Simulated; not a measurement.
# V_Ti (−1) in a 96-atom cell of TiO2 (Pbcn)

Aim: the structure, spin and electronic states of V_Ti in TiO2 (Pbcn) with charge −1. The model is a cell of 96 host atoms with 1 Ti taken out.

Program: an electronic-structure code. Level of theory: plane-wave PAW DFT, r2SCAN; relaxation and single points of a defect supercell at fixed charge in a uniform background. Results are calculated unless marked as measured.

**1. The structure**

The cell holds 95 atoms: 31 Ti and 64 O. Its edges and angles: a = 9.092 Å, b = 11.028 Å, c = 9.789 Å, α = 90.0°, β = 90.0°, γ = 90.0°. It derives from TiO2 (space group Pbcn). Nearest the centre at fractional (0.500, 0.412, 0.625): O67 at 1.87 Å, O17 at 1.87 Å, O19 at 1.95 Å, O54 at 1.95 Å, O47 at 2.10 Å, O93 at 2.10 Å, Ti87 at 3.12 Å, Ti75 at 3.12 Å. The cell carries charge −1.

Known beforehand: the electronic dielectric constant, (8.12, 6.56, 7.66), and the static one, (96.87, 32.60, 88.34), computed on the host (DFPT, PBEsol, on the r2SCAN cell), and a cell off the functional's own equilibrium shifts the ionic part.

The cell's shortest repeat is 9.1 Å.

Spin is on, and the cell's moment is fixed at 1 μB.

**2. Geometry, r2SCAN**

Each atom starts 0.05 Å or so off its site in a random direction: a symmetric start keeps its symmetry, and would miss off-centre moves and Jahn–Teller distortions. Forces are taken at one point at (¼, ¼, ¼). The cell holds 1 electron more than the neutral one, with a uniform background that keeps it neutral on the whole. The electron count is odd, so at least one spin is unpaired; this run locks the moment at 1 μB.

qm1_M1.relax/input.yaml

```yaml
crystal:
  lattice:
    - [9.09218302, 0.0, 0.0]
    - [0.0, 11.02768453, 0.0]
    - [0.0, 0.0, 9.78927108]
  atoms:
    - { symbol: Ti, position: [0.25, 0.33790859, 0.375] }
    - { symbol: Ti, position: [0.0, 0.41209141, 0.125] }
[... 2 atom lines left out ...]
    - { symbol: O, position: [0.36443559, 0.30908112, 0.04041709] }
    - { symbol: O, position: [0.11443559, 0.44091888, 0.45958291] }
    - { symbol: O, position: [0.38556441, 0.44091888, 0.29041709] }
[... 1 atom line left out ...]
    - { symbol: O, position: [0.36443559, 0.19091888, 0.29041709] }
[... 2 atom lines left out ...]
    - { symbol: O, position: [0.13556441, 0.19091888, 0.45958291] }
    - { symbol: Ti, position: [0.25, 0.33790859, 0.875] }
    - { symbol: Ti, position: [0.0, 0.41209141, 0.625] }
    - { symbol: Ti, position: [0.25, 0.16209141, 0.625] }
[... 1 atom line left out ...]
    - { symbol: O, position: [0.36443559, 0.30908112, 0.54041709] }
[... 1 atom line left out ...]
    - { symbol: O, position: [0.38556441, 0.44091888, 0.79041709] }
    - { symbol: O, position: [0.13556441, 0.30908112, 0.70958291] }
    - { symbol: O, position: [0.36443559, 0.19091888, 0.79041709] }
[... 1 atom line left out ...]
    - { symbol: O, position: [0.38556441, 0.05908112, 0.54041709] }
[... 9 atom lines left out ...]
    - { symbol: O, position: [0.36443559, 0.69091888, 0.29041709] }
[... 1 atom line left out ...]
    - { symbol: O, position: [0.38556441, 0.55908112, 0.04041709] }
[... 3 atom lines left out ...]
    - { symbol: Ti, position: [0.25, 0.66209141, 0.625] }
[... 1 atom line left out ...]
    - { symbol: O, position: [0.36443559, 0.80908112, 0.54041709] }
[... 3 atom lines left out ...]
    - { symbol: O, position: [0.36443559, 0.69091888, 0.79041709] }
    - { symbol: O, position: [0.11443559, 0.55908112, 0.70958291] }
    - { symbol: O, position: [0.38556441, 0.55908112, 0.54041709] }
[... 1 atom line left out ...]
    - { symbol: Ti, position: [0.75, 0.33790859, 0.375] }
[... 2 atom lines left out ...]
    - { symbol: Ti, position: [0.5, 0.08790859, 0.375] }
[... 1 atom line left out ...]
    - { symbol: O, position: [0.61443559, 0.44091888, 0.45958291] }
[... 1 atom line left out ...]
    - { symbol: O, position: [0.63556441, 0.30908112, 0.20958291] }
[... 3 atom lines left out ...]
    - { symbol: O, position: [0.63556441, 0.19091888, 0.45958291] }
    - { symbol: Ti, position: [0.75, 0.33790859, 0.875] }
    - { symbol: Ti, position: [0.75, 0.16209141, 0.625] }
    - { symbol: Ti, position: [0.5, 0.08790859, 0.875] }
    - { symbol: O, position: [0.86443559, 0.30908112, 0.54041709] }
    - { symbol: O, position: [0.61443559, 0.44091888, 0.95958291] }
    - { symbol: O, position: [0.88556441, 0.44091888, 0.79041709] }
    - { symbol: O, position: [0.63556441, 0.30908112, 0.70958291] }
    - { symbol: O, position: [0.86443559, 0.19091888, 0.79041709] }
    - { symbol: O, position: [0.61443559, 0.05908112, 0.70958291] }
[... 1 atom line left out ...]
    - { symbol: O, position: [0.63556441, 0.19091888, 0.95958291] }
[... 3 atom lines left out ...]
    - { symbol: Ti, position: [0.5, 0.58790859, 0.375] }
[... 5 atom lines left out ...]
    - { symbol: O, position: [0.61443559, 0.55908112, 0.20958291] }
[... 1 atom line left out ...]
    - { symbol: O, position: [0.63556441, 0.69091888, 0.45958291] }
[... 2 atom lines left out ...]
    - { symbol: Ti, position: [0.75, 0.66209141, 0.625] }
    - { symbol: Ti, position: [0.5, 0.58790859, 0.875] }
[... 3 atom lines left out ...]
    - { symbol: O, position: [0.63556441, 0.80908112, 0.70958291] }
[... 1 atom line left out ...]
    - { symbol: O, position: [0.61443559, 0.55908112, 0.70958291] }
    - { symbol: O, position: [0.88556441, 0.55908112, 0.54041709] }
    - { symbol: O, position: [0.63556441, 0.69091888, 0.95958291] }
  host:
    repeats: [2, 2, 2]
    atoms:
      - { symbol: Ti, position: [0.5, 0.67581718, 0.75] }
      - { symbol: Ti, position: [0.0, 0.82418282, 0.25] }
      # ... 10 more atoms of the perfect host
total_charge: -1
basis:
  ecutwfc: 500
  xc_grid: 2
hamiltonian:
  xc: r2scan
  pseudopotentials: { kind: paw, paw: { folder: soft_1 } }
kpoints:
  mp_grid: { grid: [1, 1, 1], shift: [0.25, 0.25, 0.25] }
magnetization:
  spin_polarized: true
  initial_magnetization: 1
  spin_locking: { lock_magnetization: hard }
scf:
  occupations: { method: fixed }
  max_iter: 80
output:
  forces: true
  charged_corrections:
    epsilon: [8.12, 6.56, 7.66]
    static_epsilon: [96.87, 32.6, 88.34]
    defect_position: [0.5, 0.412091, 0.625]
relax:
  f_tol: 0.02
  max_steps: 80
  random_displacement: { amplitude: 0.05, seed: 2906 }
checkpoint:
  write: "../qm1_M1.relax.run"
  compress: false
  write_wavefunctions: true
  write_every: 100000
```

The run is started by

```
> dft run input.yaml --threads 32 --pin off --max-ram 56524MiB --backend cuda --events-out ev --progress --plain --runs-dir out --max-vram 78GiB
```

Numbers of over 12 decimals in the logs are rounded to 6 here.

What it wrote:

```text
[... repeated set-up lines and file paths are left out, and long positions are rounded to six places ...]
Warning: This run holds its total moment fixed (magnetization.spin_locking.lock_magnetization: hard) and mixes its density by anderson or broyden (scf.mixing.algorithm, typed or taken by auto). [...]
Engine: dft, aarch64-unknown-linux-gnu
Pseudopotentials: kind: paw
Pseudopotential: Ti, paw, valence charge 12, recommended cutoff 500 eV (meta_gga), soft_1/Ti.paw
Pseudopotential: O, paw, valence charge 6, recommended cutoff 500 eV (meta_gga), soft_1/O.paw
Functional definition: r2SCAN
  parameter k0 = 0.174
  parameter k1 = 0.065
  parameter a1 = 4.9479
  exchange = r2scan_x(k0 = k0, k1 = k1, a1 = a1)
  correlation = r2scan_c
[...]
Crystal: 95 atoms, lattice volume = 981.528 Å³
Basis set: ecut = 500 eV, 24899 PW (Γ), exchange–correlation on 144×162×144 points (8 copies of the dense FFT grid, shifted against one another)
Bands: 474, of which v1, the nominal top of the filled ones, is band 379 counted from 1 (378 counted from 0)
Symmetry: 1 space group operations
k-points: 1
Non-local potential: Ti, projectors of the file, l = 0: 3, l = 1: 2, l = 2: 3, l = 3: 1
Non-local potential: O, projectors of the file, l = 0: 2, l = 1: 2, l = 2: 1
PAW form: soft (Blöchl's): semilocal exchange-correlation on the pseudo side does not see the compensation charge
PAW frozen core: Ti, regenerated for the run's functional (the file was generated under x = pbe(κ = 0.804, μ = 0.219515), c = pbe(β = 0.066725))
PAW frozen core: O, regenerated for the run's functional (the file was generated under x = pbe(κ = 0.804, μ = 0.219515), c = pbe(β = 0.066725))
PAW one-centre angular grid: Ti, 590 points (default); XC on 160 Gauss nodes
PAW one-centre angular grid: O, 302 points (default); XC on 160 Gauss nodes
Initial density: superposition of atomic densities (chi_scale 0.1, normalization cell, long waves kept (reshape's long-wave potential 0.50 eV rms))
Starting moments: Σ|m| = 1 μB on 95 of 95 sites
Initial wavefunctions: pseudopotential atomic-orbital guess
[...]
Functional: x = r2scan, c = r2scan; τ floored in thin density (d = 2e-4 eV/Å³)
SCF iter   1: F=—  HF=-114148.857121 eV  |F-HF|=—  |Δ(HF+E_count)|=         —  Δρ=4.65e-2 (↑4.20e-2 ↓4.65e-2)  dr2=9.04e1  dr2_τ=2.73e0  dr2_m=2.44e-1  M=1.000 μB ∫|m|=1.065 μB  β_m=1.20  ethr=3.10e-3  ⟨swp⟩=4.0  Hψ=2574  notcnv=0  defer=184
preconditioner: auto → Resta (q_TF=auto, 2.613 Å⁻¹)  ε∞=7.2  [insulator: Δε(μ)=0.069 eV  Ē_g=10.732 eV  n_scr=282 (ndim 8)  ℏωp=26.7 eV  f_vac=0.001  ε∞_Penn≈7.2]
spin=Collinear: Resta preconditioning applied to the charge; magnetization (m = ρ↑ − ρ↓) channel mixes plain (no charge-response kernel on spin).
SCF iter   2: F=—  HF=-114146.389459 eV  |F-HF|=—  |Δ(HF+E_count)|=    2.47e0  Δρ=3.12e-2 (↑2.56e-2 ↓3.12e-2)  dr2=3.23e1  dr2_τ=6.31e-1  dr2_m=5.38e-1  M=1.000 μB ∫|m|=1.305 μB  β_m=1.20  ethr=3.10e-3  ⟨swp⟩=2.5  Hψ=1532  notcnv=0  defer=182  κ⁻¹=1.0e0(r=1)
[...]
SCF iter  29: F=—  HF=-114149.031279 eV  |F-HF|=—  |Δ(HF+E_count)|=   2.65e-3  Δρ=1.61e-3 (↑1.61e-3 ↓7.34e-4)  dr2=2.96e-2  dr2_τ=7.94e-4  dr2_m=9.37e-3  M=1.000 μB ∫|m|=3.286 μB  β_m=1.20  ethr=2.06e-8  ⟨swp⟩=4.0  Hψ=2019  notcnv=0  defer=187
Mixer restart at iter 29: flushing history
SCF iter  30: F=—  HF=-114149.042461 eV  |F-HF|=—  |Δ(HF+E_count)|=   1.12e-2  Δρ=2.92e-3 (↑2.92e-3 ↓2.15e-3)  dr2=1.48e-1  dr2_τ=2.51e-3  dr2_m=3.46e-2  M=1.000 μB ∫|m|=3.363 μB  β_m=1.20  ethr=2.06e-8  ⟨swp⟩=4.5  Hψ=2355  notcnv=0  defer=187  κ⁻¹=1.0e0(r=1)
[...]
SCF iter  40: F=—  HF=-114149.048970 eV  |F-HF|=—  |Δ(HF+E_count)|=   1.48e-2  Δρ=2.11e-3 (↑2.11e-3 ↓1.33e-3)  dr2=5.57e-2  dr2_τ=1.91e-3  dr2_m=1.45e-2  M=1.000 μB ∫|m|=3.327 μB  β_m=1.20  ethr=2.06e-8  ⟨swp⟩=5.5  Hψ=2718  notcnv=0  defer=187
Mixer restart at iter 40: flushing history
SCF iter  41: F=—  HF=-114149.083660 eV  |F-HF|=—  |Δ(HF+E_count)|=   3.47e-2  Δρ=7.14e-3 (↑1.21e-3 ↓7.14e-3)  dr2=7.66e-1  dr2_τ=1.16e-2  dr2_m=1.18e-1  M=1.000 μB ∫|m|=3.396 μB  β_m=1.20  ethr=2.06e-8  ⟨swp⟩=5.0  Hψ=2691  notcnv=0  defer=187
SCF iter  42: F=—  HF=-114149.167531 eV  |F-HF|=—  |Δ(HF+E_count)|=   8.39e-2  Δρ=9.51e-3 (↑2.12e-3 ↓9.51e-3)  dr2=1.78e0  dr2_τ=2.19e-2  dr2_m=1.54e-1  M=1.000 μB ∫|m|=3.523 μB  β_m=1.20  ethr=2.06e-8  ⟨swp⟩=5.0  Hψ=2745  notcnv=0  defer=187
[...]
SCF iter  43: F=—  HF=-114149.098657 eV  |F-HF|=—  |Δ(HF+E_count)|=   6.89e-2  Δρ=3.82e-3 (↑3.65e-3 ↓3.82e-3)  dr2=6.13e-1  dr2_τ=5.72e-3  dr2_m=1.88e-2  M=1.000 μB ∫|m|=3.440 μB  β_m=1.20  ethr=2.06e-8  ⟨swp⟩=5.5  Hψ=3197  notcnv=0  defer=187  κ⁻¹=1.0e0(r=1)
SCF iter  44: F=—  HF=-114149.148103 eV  |F-HF|=—  |Δ(HF+E_count)|=   4.94e-2  Δρ=1.03e-2 (↑1.03e-2 ↓2.35e-3)  dr2=1.70e0  dr2_τ=2.14e-2  dr2_m=1.90e-1  M=1.000 μB ∫|m|=3.309 μB  β_m=1.20  ethr=2.06e-8  ⟨swp⟩=5.0  Hψ=3207  notcnv=0  defer=187  κ⁻¹=1.2e-1(r=2)
SCF iter  45: F=—  HF=-114149.151104 eV  |F-HF|=—  |Δ(HF+E_count)|=   3.00e-3  Δρ=1.01e-2 (↑1.01e-2 ↓2.29e-3)  dr2=1.63e0  dr2_τ=1.96e-2  dr2_m=1.81e-1  M=1.000 μB ∫|m|=3.316 μB  β_m=1.20  ethr=2.06e-8  ⟨swp⟩=3.5  Hψ=1913  notcnv=0  defer=187  κ⁻¹=1.3e-3(r=3)
[...]
SCF iter  78: F=—  HF=-114149.355787 eV  |F-HF|=—  |Δ(HF+E_count)|=   1.75e-3  Δρ=1.62e-2 (↑1.62e-2 ↓2.57e-3)  dr2=4.84e0  dr2_τ=5.81e-2  dr2_m=4.89e-1  M=1.000 μB ∫|m|=3.558 μB  β_m=1.20  ethr=2.06e-8  ⟨swp⟩=1.0  Hψ=2451  notcnv=0  κ⁻¹=2.4e-5(r=8)
SCF iter  79: F=—  HF=-114149.348457 eV  |F-HF|=—  |Δ(HF+E_count)|=   7.33e-3  Δρ=1.61e-2 (↑1.61e-2 ↓2.90e-3)  dr2=4.81e0  dr2_τ=5.73e-2  dr2_m=4.90e-1  M=1.000 μB ∫|m|=3.579 μB  β_m=1.20  ethr=2.06e-8  ⟨swp⟩=1.0  Hψ=3131  notcnv=0  κ⁻¹=4.8e-6(r=8)
SCF iter  80: F=—  HF=-114149.347972 eV  |F-HF|=—  |Δ(HF+E_count)|=   4.86e-4  Δρ=1.61e-2 (↑1.61e-2 ↓2.96e-3)  dr2=4.82e0  dr2_τ=5.73e-2  dr2_m=4.90e-1  M=1.000 μB ∫|m|=3.580 μB  β_m=1.20  ethr=2.06e-8  ⟨swp⟩=1.0  Hψ=2190  notcnv=0  κ⁻¹=4.2e-6(r=8)
Error: did not converge after 80 iterations: dr2 = 4.82e0 (threshold 1.00e-5), under the density mixer `broyden`, which `scf.mixing.algorithm: auto` chose by the deck's other keys (type `scf.mixing.algorithm: broyden` to keep it); [...]
```

Wall time 7.3 s (1 × NVIDIA GB200 with 32 threads of Arm Neoverse V2, shared host); peak memory 1.6 GiB.

Residual by cycle:

cycle, log10 residual and a bar from the least value:
```
        1        2.0 ##############################
        8        0.3 #####################
       15       -1.2 #############
       23       -3.7 
       30       -0.8 ###############
       37       -2.3 #######
       44        0.2 #####################
       51       -0.6 ################
       58       -0.5 #################
       66        0.0 ####################
       73       -0.8 ###############
       80        0.7 #######################
```

The run stopped without converging, so none of its numbers is a property of the system.

After 80 cycles the residual stands at 4.8, against 0.77 at cycle 41 and a least value of 1.6e-4. The cap of 80 cycles in the input ended the loop.

The program's message: “Error: did not converge after 80 iterations: dr2 = 4.82e0 (threshold 1.00e-5), under the density mixer `broyden`, which `scf.mixing.algorithm: auto` chose by the deck's other keys (type `scf.mixing.al …”

(Part 1 of 3 ends here.)

[Logs are printed without paths, hosts, clocks, repeated set-up lines and the standing remarks that a program may print on its own settings, such as how far it seeks lower states.]

[Hosts, paths, dates, database ids (printed as entryN), source tags and the programs' standing remarks are cut or masked in the printed files.]

[A defect's name tells the site on which it was built; relaxed atoms can leave that site.]

[For some hosts the program warned that the k-mesh of the response run may be too coarse for force constants and the static dielectric constant; such warnings are not shown here.]
